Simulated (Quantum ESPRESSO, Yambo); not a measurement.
Two runs on SiO2 (Quartz).

```xyz
9
Lattice="4.9158 0.0000 0.0000 -2.4579 4.2572 0.0000 0.0000 0.0000 5.4091" Properties=species:S:1:pos:R:3 pbc="T T T"
Si    2.6068    0.0000    1.8030
Si   -1.3034    2.2576    3.6061
Si    1.1545    1.9996    0.0000
O    -0.2994    1.7633    4.7654
O     1.0805    3.1163    1.1594
O    -0.7811    3.6348    2.9624
O     1.6768    0.6224    0.6437
O     2.1585    2.4939    4.2497
O     3.5384    1.1409    2.4467
```

The cell and positions come from the Crystallography Open Database and are kept as given unless a step says otherwise.

The first (Yambo, G0W0 on LDA, norm-conserving files, 3×3×2 mesh, 216 bands, screening to 136.1 eV, Godby-Needs plasmon pole) moved the gap on the mesh from 5.80 eV to 8.78 eV.

What gap does the second give (Yambo, one-shot COHSEX on LDA, norm-conserving files, 3×3×2 mesh, 216 bands, screening to 136.1 eV, static)?

10.47 eV, that is +1.69 eV from the first. The static limit lacks the factor Z and usually overshoots.

In the one-shot COHSEX run levels were corrected at 2 k points alone, so a gap called «on the mesh» is the least over those, and an edge elsewhere would be missed.

The 3×3×2 mesh is coarse for this cell, which bears on the long-range parts of exchange and screening.

Wall times in the study that this comes from, which may hold more runs than are used here (LDA, SiO2, 9 atoms, cutoff 72 Ry), on shared hosts:

| program | run | k-mesh | bands | hardware | wall time |
| --- | --- | --- | --- | --- | --- |
| Quantum ESPRESSO's pw.x | SCF | 6×6×4 | – | 4 MPI ranks of Arm Neoverse V1 | 92 s |
| Quantum ESPRESSO's pw.x | states at fixed density | 3×3×2 | 496 | 4 MPI ranks of Arm Neoverse V1 | 2.7 min |

Each time is that of one step. Some steps read the files of earlier runs, which need not all be listed here.

[Paths, hosts, dates, memory and timing lines, banners, echoed tables and standing remarks are left out of the program output.]

[Logs are printed without paths, hosts, clocks, repeated set-up lines and the standing remarks that a program may print on its own settings, such as how far it seeks lower states.]

[Runs of the session that timed out or met a known fault of the program may be left out.]

[Hosts, paths, dates, database ids (printed as entryN), source tags and the programs' standing remarks are cut or masked in the printed files.]

[This study's Quantum ESPRESSO runs used version 7.5.]
